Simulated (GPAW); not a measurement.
# Monolayer HfSeS: surface electronic structure, part 5 of 5

Wanted: the bands by layer, the work function or ionisation potential, and valence spectra of monolayer HfSeS. Spin–orbit coupling is left out of the bands unless a step names it.

GPAW 26.7.0; DFT, LDA, PAW datasets of GPAW, plane waves, scalar-relativistic.

So far, gap on the k-mesh (eV): step 2 (the crystal that the slab is cut from) 0.660.

**6. Maps in the surface zone**

System of this step: HfSeS. The cell holds 3 atoms: 1 Se, 1 Hf and 1 S. Cell: a = 3.702 Å, b = 3.702 Å, c = 17.972 Å, α = 90.0°, β = 90.0°, γ = 120.0°. It derives from HfSeS. How the cell was made: sheets cut from a layered crystal; 1 sheet. Regions: L1, 1 atom (1 Se); L2, 1 atom (1 Hf); L3, 1 atom (1 S). Vacuum lies along c.

Analysers record intensity over the zone at fixed energy, so the same weights are taken on a square grid of wave vectors.

File run.py:

```python
import json
import numpy as np
from ase import Atoms
from ase.parallel import paropen
from gpaw import GPAW, PW, FermiDirac, Mixer, MixerDif, setup_paths

atoms = Atoms(['Se', 'Hf', 'S'],
              cell=[[3.702041, 0.0, 0.0], [-1.85102, 3.206061, 0.0], [0.0, 0.0, 17.972498]],
              scaled_positions=[[0.333333, 0.666667, 0.581235], [-0.0, -0.0, 0.49356], [0.666667, 0.333333, 0.418967]],
              pbc=(True, True, False))
params = dict(mode=PW(420),
              xc='LDA',
              kpts={'size': (12, 12, 1), 'gamma': True},
              occupations=FermiDirac(0.02),
              nbands=-8,
              maxiter=200,
              txt='gs.txt',
              mixer=Mixer(0.05, 8, 80),
              poissonsolver={'dipolelayer': 'xy'})
atoms.calc = calc = GPAW(**params)
atoms.get_potential_energy()
ef = calc.get_fermi_level()
nk, ns = len(calc.get_ibz_k_points()), calc.get_number_of_spins()
out = dict(free=atoms.get_potential_energy(force_consistent=True), ef=ef, nel=calc.get_number_of_electrons(), cell=atoms.cell[:], frac=atoms.get_scaled_positions(wrap=False),
           eig=[[calc.get_eigenvalues(k, s) for k in range(nk)] for s in range(ns)], forces=atoms.get_forces(apply_constraint=False))
out['v'] = calc.get_electrostatic_potential().mean(axis=(0, 1))
kpts = [[0.284124, -0.262029, 0.0], [0.373609, -0.306771, 0.0], [0.463093, -0.351513, 0.0], [-0.447422, -0.396255, 0.0], ..., [0.0, 0.0, 0.0]]  # list cut here
bands = calc.fixed_density(kpts=kpts, symmetry='off', txt='bands.txt', convergence={'bands': -2})
out['band_e'] = [[bands.get_eigenvalues(k, s) for k in range(len(kpts))] for s in range(ns)]
bands.write('bands.gpw', mode='all')
with paropen('out.json', 'w') as f:
    json.dump(out, f, default=lambda a: a.tolist())
```

Started as:

```
$ OMP_NUM_THREADS=1 mpirun -n 4 gpaw python run.py > run.log
```

Numbers of over 12 decimals in the logs are rounded to 6 here.

Output:

```text
__  _  _
 | _ |_)|_||  |
 |__||  | ||/\| - 26.7.0

units:  Angstrom and eV
cores:  4
OpenMP: True

Versions:

Paths:

Git-hashes:

OMP_NUM_THREADS: 1

Environment variables:
  GPAW_CPUPY:          False
  GPAW_DEBUG:          False
  GPAW_MPI_BACKEND:    cgpaw
  GPAW_MPI_OPTIONS:    None
  GPAW_NO_C_EXTENSION: False
  GPAW_NO_GPU_MPI:     False
  GPAW_TRACE:          False
  GPAW_USE_GPUS:       False

Input parameters:
  mode=PW(ecut=420.0),
  kpts=MonkhorstPack(size=(12, 12, 1), gamma=True),
  maxiter=200,
  mixer=Pulay(name='pulay', nmaxold=8, beta=0.05, weight=80, sigma=0.015, g_ss=None),
  nbands=-8,
  occupations=Occupations(name='fermi-dirac', width=0.02, fixmagmom=False),
  poissonsolver=PoissonSolver(dipolelayer='xy'),
  xc=XC(name='LDA')

Diagonalizing LCAO Hamiltonian
Converting LCAO to pw mode

        Se

       Hf
            S

Atoms  # Å, Bohr magnetons
|   | symbol |         x |        y |         z |    initial magnetic moments |
|---|--------|-----------|----------|-----------|-----------------------------|
| 0 |     Se | -0.000002 | 2.137375 | 10.446245 | ( 0.0000,  0.0000,  0.0000) |
| 1 |     Hf |  0.000000 | 0.000000 |  8.870506 | ( 0.0000,  0.0000,  0.0000) |
| 2 |      S |  1.851023 | 1.068686 |  7.529884 | ( 0.0000,  0.0000,  0.0000) |

Unit cell  # Å
| periodic |         x |        y |         z |   lengths |     angles |
|----------|-----------|----------|-----------|-----------|------------|
|      yes |  3.702041 | 0.000000 |  0.000000 |  3.702041 |  90.000000 |
|      yes | -1.851020 | 3.206061 |  0.000000 |  3.702040 |  90.000000 |
|       no |  0.000000 | 0.000000 | 17.972498 | 17.972498 | 119.999998 |

Number of symmetries: 1
Symmetry operations  # r_c * U_cc + t_c -> r_c
|   | kind |            matrix            |
|---|------|------------------------------|
| 0 |  E   |  1, 0, 0,  0, 1, 0,  0, 0, 1 |

BZ-sampling:
  Number of BZ points: 144
  Number of IBZ points: 74

  Monkhorst-Pack size: [12, 12, 1]
  Monkhorst-Pack shift: [0.041667, 0.041667, 0.0]

K-points  # in reciprocal-cell coordinates
|     |                                coordinates |     weight |
|-----|--------------------------------------------|------------|
|   0 | ( -0.00000000,  -0.00000000,   0.00000000) | 0.00694444 |
|   1 | ( -0.00000000,   0.08333333,   0.00000000) | 0.01388889 |
|   2 | ( -0.00000000,   0.16666667,   0.00000000) | 0.01388889 |
|   3 | ( -0.00000000,   0.25000000,   0.00000000) | 0.01388889 |
|   4 | ( -0.00000000,   0.33333333,   0.00000000) | 0.01388889 |
|   5 | ( -0.00000000,   0.41666667,   0.00000000) | 0.01388889 |
|   6 | ( -0.00000000,   0.50000000,   0.00000000) | 0.00694444 |
|   7 | (  0.08333333,  -0.41666667,   0.00000000) | 0.01388889 |
|   8 | (  0.08333333,  -0.33333333,   0.00000000) | 0.01388889 |
|   9 | (  0.08333333,  -0.25000000,   0.00000000) | 0.01388889 |
| ... |                                            |            |
|  73 | (  0.50000000,   0.50000000,   0.00000000) | 0.00694444 |

Plane wave coefficients: 4186
Cutoff: 420.0 eV

Spin-components: 1 (collinear spins)
Bands:           20
Projectors:      16
Spin-degeneracy: 2
Datatype:        complex128

  Storage: CPU
  Wave functions: 98_911_360 bytes (24_727_840 per core)
  Projectors: 138_475_904 bytes (34_618_976 per core)

Parallelization:
  kpt:    4
  domain: 1
  band:   1

Density:
  Valence electrons: 24.0
  Components: 1
  Grid points: [18 18 90]
  Charge: 0.0  # |e|

Potential:
  Grid points: [18 18 90]

species:
  Se:
    name:    Selenium
    Z:       34.0
    valence: 6
    core:    28
    charge:  0.0  # [|e|]
    file:    Se.LDA.gz
    compensation charges:
      type: gauss
      rc: 0.27  # [Å]
      lmax: 2
    cutoffs:
      filter: 1.77  # [Å]
      core: 2.67  # [Å]
    projectors
    | kind |    occ | energy [eV] | rcut [Å] |
    |------|--------|-------------|----------|
    |   4s |  2.000 |     -17.472 |    0.847 |
    |   4p |  4.000 |      -6.656 |    1.005 |
    |    s |        |       9.739 |    0.847 |
    |    p |        |      20.555 |    1.005 |
    |    d |        |       0.000 |    0.847 |

    Using partial waves for Se as LCAO basis

  Hf:
    name:    Hafnium
    Z:       72.0
    valence: 12
    core:    60
    charge:  0.0  # [|e|]
    file:    Hf.LDA.gz
    compensation charges:
      type: gauss
      rc: 0.41  # [Å]
      lmax: 2
    cutoffs:
      filter: 2.36  # [Å]
      core: 4.02  # [Å]
    projectors
    | kind |    occ | energy [eV] | rcut [Å] |
    |------|--------|-------------|----------|
    |   5s |  2.000 |     -66.988 |    1.397 |
    |   6s |  2.000 |      -5.250 |    1.397 |
    |   5p |  6.000 |     -35.740 |    1.307 |
    |   6p |  0.000 |      -1.470 |    1.307 |
    |   5d |  2.000 |      -2.880 |    1.334 |
    |    d |        |      24.331 |    1.334 |

    Using partial waves for Hf as LCAO basis

  S:
    name:    Sulfur
    Z:       16.0
    valence: 6
    core:    10
    charge:  0.0  # [|e|]
    file:    S.LDA.gz
    compensation charges:
      type: gauss
      rc: 0.24  # [Å]
      lmax: 2
    cutoffs:
      filter: 1.77  # [Å]
      core: 1.66  # [Å]
    projectors
    | kind |    occ | energy [eV] | rcut [Å] |
    |------|--------|-------------|----------|
    |   3s |  2.000 |     -17.278 |    0.974 |
    |   3p |  4.000 |      -7.106 |    0.979 |
    |    s |        |       9.933 |    0.974 |
    |    p |        |      20.105 |    0.979 |
    |    d |        |       0.000 |    0.900 |

    Using partial waves for S as LCAO basis

Reference energy: -486483.086072  # eV

eigensolver:
  PPCG
  Converge bands: occupied
  niter=2

density mixing:
  Pulay-Mixer
  Linear mixing parameters: 0.05
  Old densities: 8
  Fourier metric: weight=80, sigma=0.015

occupation numbers:
  Fermi-Dirac:
    width: 0.0200  # eV

<gpaw.new.pw.poisson.DipoleLayerPWPoissonSolver object at 0x505ef3e42d20>
xc functional:
  name: None

Initialization done in: 1.560 s

convergence criteria:
- Maximum [total energy] change in last 3 cyles: 0.0005 eV / valence electron
- Maximum integral of absolute [dens]ity change: 0.0001 electrons / valence electron
- Maximum integral of absolute [eigenst]ate change: 4e-08 eV^2 / valence electron
maximum number of iterations: 200

SCF iterations
|iter     |     time |      energy | eigst |  dens |
|---------|----------|-------------|-------|-------|
|iter:   1|       0s |  -22.063658 | -0.12 |       |
|iter:   2|       3s |  -21.912092 | -1.69 | -1.05 |
|iter:   3|       5s |  -21.418445 | -1.42 | -1.10 |
|iter:   4|       8s |  -21.382452 | -2.42 | -1.40 |
|iter:   5|      11s |  -21.362987 | -2.63 | -1.49 |
|iter:   6|      14s |  -21.362665 | -2.88 | -1.65 |
|iter:   7|      16s |  -21.363819c| -3.09 | -1.85 |
|iter:   8|      19s |  -21.359774c| -3.19 | -2.02 |
|iter:   9|      22s |  -21.359739c| -4.62 | -2.89 |
|iter:  10|      25s |  -21.359639c| -4.94 | -2.92 |
|iter:  11|      27s |  -21.359581c| -4.98 | -3.11 |
|iter:  12|      30s |  -21.359580c| -5.62 | -3.51 |
|iter:  13|      33s |  -21.359579c| -6.10 | -3.82 |
|iter:  14|      36s |  -21.359579c| -6.71 | -4.20c|
|iter:  15|      38s |  -21.359579c| -6.95 | -4.21c|
|iter:  16|      41s |  -21.359579c| -7.47c| -4.78c|

Converged in 16 steps
SCF loop duration: 43.690 s (2.731 s/step)
Energy contributions relative to reference atoms: (reference = -486483.086072)

Energy contributions:
  Kinetic:          21.758292
  Coulomb:         -23.730610
  Zero:             -0.446298
  External:          0.000000
  Xc:              -18.940964
  Entropy:          -0.000000
  Spinorbit:         0.000000
  ----------------------------
  Free energy:     -21.359579
  Extrapolated:    -21.359579

dipole moment: (-7.228872, -11.399053, -0.006038)  # |e|*Ang

Fermi level: -1.773
Eigenvalues  # (at kpt = [-0.000, -0.000, 0.000])
| band index |      eig [eV] | occ [0-2] |
|------------|---------------|-----------|
|          0 |       -64.376 |     2.000 |
|        ... |               |           |
|          4 |       -15.492 |     2.000 |
|          5 |       -14.143 |     2.000 |
|          6 |        -6.594 |     2.000 |
|          7 |        -5.231 |     2.000 |
|          8 |        -5.231 |     2.000 |
|          9 |        -3.339 |     2.000 |
|         10 |        -2.216 |     2.000 |
|         11 |        -2.216 |     2.000 |
|         12 |        -0.718 |     0.000 |
|         13 |        -0.718 |     0.000 |
|         14 |         0.064 |     0.000 |
|         15 |         2.414 |     0.000 |
|         16 |         3.216 |     0.000 |
|         17 |         3.216 |     0.000 |
|         18 |         3.264 |     0.000 |
|         19 |         3.553 |     0.000 |

Gap: 0.847 eV
Transition (v -> c):
  (s=0, k=0, n=11, [-0.00, -0.00, 0.00]) -> (s=0, k=73, n=12, [0.50, 0.50, 0.00])
Direct/indirect transitions are different
Direct gap: 1.498 eV
Transition at: (s=0, k=0, n=11, [-0.00, -0.00, 0.00])
vacuum-level: 3.813  # V
Workfunctions: 5.632, 5.540 eV (top, bottom)

Forces  # eV/Ang
|        x |        y |        z |
|----------|----------|----------|
|  0.00001 | -0.00000 |  0.01286 |  # Se   0
|  0.00000 | -0.00001 |  0.00020 |  # Hf   1
| -0.00002 |  0.00001 | -0.01324 |  # S    2

Force computation time: 0.165  # s

timing:  # [seconds]
  Total:  86.729  # ━━━━━━━━━━━━━━━━━━━━━━━━━━━━━━━━━━━━━━━━━━━━━━━━━━━━━━━━━
  Init:    1.073  # ╸
  SCF:    43.690  # ━━━━━━━━━━━━━━━━━━━━━━━━━━━━╸
  Forces:  0.165  #

Max RSS: 312.988  # MiB
```

Run time: 89 s. Hardware: 4 MPI ranks of Arm Neoverse V1, shared host.

Numbers from this step:

* free energy: -21.36 eV
* Fermi energy: -1.773 eV
* gap on the k-mesh: 0.8471 eV
* ionisation potential, upper face: 6.074 eV
* upper vacuum level less the lowest empty level (Kohn–Sham affinity): 5.227 eV
* ionisation potential, lower face: 5.982 eV

A(k, E = -0.30 eV), top over kx and ky. Zero: valence-band maximum; centre [0, 0, 0]; axes [1, 0, 0], [0, 1, 0].

Ten even steps from '0' (0.01 eV⁻¹) to '9' (1.12 eV⁻¹):
```
00000000000000000
00000000000000000
00000000000000000
00000000000000000
00000000000000000
00000000000000000
00000000000000000
00000004740000000
00000009190000000
00000004740000000
00000000000000000
00000000000000000
00000000000000000
00000000000000000
00000000000000000
00000000000000000
00000000000000000
```
Columns: kx (Å⁻¹) from -1.22 to 1.22; rows upwards: ky (Å⁻¹) from -1.22 to 1.22.

A(k, E = -0.80 eV), top over kx and ky. Zero: valence-band maximum; centre [0, 0, 0]; axes [1, 0, 0], [0, 1, 0].

Values in eV⁻¹, 12 rows by 16 columns, each cell a mean:
```
1.86 0.17 0.03 0.02 0.02 0.02 0.03 0.06 0.06 0.03 0.02 0.02 0.02 0.03 0.17 1.86
0.35 0.39 0.03 0.01 0.01 0.01 0.02 0.05 0.05 0.02 0.01 0.01 0.01 0.03 0.39 0.35
1.65 0.13 0.03 0.02 0.02 0.03 0.07 0.10 0.10 0.07 0.03 0.02 0.02 0.03 0.13 1.65
0.19 0.06 0.05 0.05 0.06 0.26 0.43 0.40 0.40 0.43 0.26 0.06 0.05 0.05 0.06 0.19
0.04 0.02 0.03 0.06 0.58 1.28 0.75 0.88 0.88 0.75 1.28 0.58 0.06 0.03 0.02 0.04
0.01 0.01 0.02 0.23 0.73 0.63 1.27 0.93 0.93 1.27 0.63 0.73 0.23 0.02 0.01 0.01
0.01 0.01 0.02 0.23 0.73 0.63 1.27 0.93 0.93 1.27 0.63 0.73 0.23 0.02 0.01 0.01
0.04 0.02 0.03 0.06 0.58 1.28 0.75 0.88 0.88 0.75 1.28 0.58 0.06 0.03 0.02 0.04
0.19 0.06 0.05 0.05 0.06 0.26 0.43 0.40 0.40 0.43 0.26 0.06 0.05 0.05 0.06 0.19
1.65 0.13 0.03 0.02 0.02 0.03 0.07 0.10 0.10 0.07 0.03 0.02 0.02 0.03 0.13 1.65
0.35 0.39 0.03 0.01 0.01 0.01 0.02 0.05 0.05 0.02 0.01 0.01 0.01 0.03 0.39 0.35
1.86 0.17 0.03 0.02 0.02 0.02 0.03 0.06 0.06 0.03 0.02 0.02 0.02 0.03 0.17 1.86
```
Columns: kx (Å⁻¹) from -1.22 to 1.22; rows upwards: ky (Å⁻¹) from -1.22 to 1.22.

Levels are drawn here with a half width of 0.05 eV, so heights of A(k,E) don't compare between steps with other widths.

In the map at -0.30 eV the intensity peaks 0.15 Å⁻¹ from the map's centre (the map runs past the first zone), and 3 % of the points pass 30 % of that peak; the grid step of 0.15 Å⁻¹ is coarse against sharp contours.

**7. Summary of results**

| Item | Value |
| --- | --- |
| ionisation potential | 6.07 eV (upper face; lower face 5.98 eV) |
| electron affinity (Kohn–Sham) | 5.23 eV (slab's lowest empty level against the upper vacuum) |

The valence top of monolayer HfSeS lies 6.07 eV (upper face; lower face 5.98 eV) below the vacuum and the lowest empty level 5.23 eV below the vacuum of the upper face. The gap on the path is indirect, from Γ to M. The scalar-relativistic gap is 0.19 eV wider than in the crystal as given, the usual direction, since the bands that disperse along the stacking narrow in few sheets; relaxation of the sheet may add to it. The structure comes from a computed Materials Project entry, not from a measurement. The in-plane lattice is the parent's, not this functional's own, and band edges are sensitive to such strain. Spin–orbit coupling is left out, which matters for the heavy atoms here. The affinity uses the Kohn–Sham gap, which is too small, so the true affinity is lower and the true ionisation potential usually higher.

[Logs are printed without paths, hosts, clocks, repeated set-up lines and the standing remarks that a program may print on its own settings, such as how far it seeks lower states.]

[Hosts, paths, dates, database ids (printed as entryN), source tags and the programs' standing remarks are cut or masked in the printed files.]

[Maps of the electrostatic potential energy from the unnamed code leave out the sawtooth potential of an applied field or a dipole correction, so their vacuum need not be flat; work functions include it.]
